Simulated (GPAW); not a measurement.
Computed results, one entry a study.

```xyz
5
Lattice="5.605 0.000 0.000 0.000 5.605 0.000 0.000 0.000 5.605" Properties=species:S:1:pos:R:3 pbc="T T T" subject="How CsPbCl3 absorbs and reflects light" method="DFT, LDA, plane-wave PAW (GPAW data sets), scalar-relativistic, RPA, optical limit (and 2 further levels or steps)" program="GPAW 26.7.0" settings_of_one_run="response mesh 6×6×6, line width 0.1 eV, local field cutoff 50 eV, cutoff 400 eV, RPA kernel" cost="3 runs, 3.5 min in all on 1 thread of Arm Neoverse V2, shared host (the runs of this entry)" notes="Excitons and phonon-assisted transitions are missing; LDA gaps are as a rule too small, which pulls the onset down and ε∞ up, while the missing spin-orbit coupling works the other way with such heavy atoms. Distinct maxima of Im ε, read by a parabola through the highest points, lie at 2.86 eV (4.7), 3.45 eV (5.1), 4.26 eV (3.9) and 4.89 eV (3.6)." electronic_dielectric_constant_eps_infinity_mean_over_x_y_and_z_by_symmetry_where_fewer_were_run_rpa="4.26" main_peak_of_im_epsilon_first_axis="3.45 eV"
Pb    2.803    2.803    2.803
Cs    0.000    0.000    0.000
Cl    2.803    0.000    2.803
Cl    0.000    2.803    2.803
Cl    2.803    2.803    0.000
```

[Machine, clock and banner lines and Python warnings are left out of the logs.]

[Logs are printed without paths, hosts, clocks, repeated set-up lines and the standing remarks that a program may print on its own settings, such as how far it seeks lower states.]

[Hosts, paths, dates, database ids (printed as entryN), source tags and the programs' standing remarks are cut or masked in the printed files.]
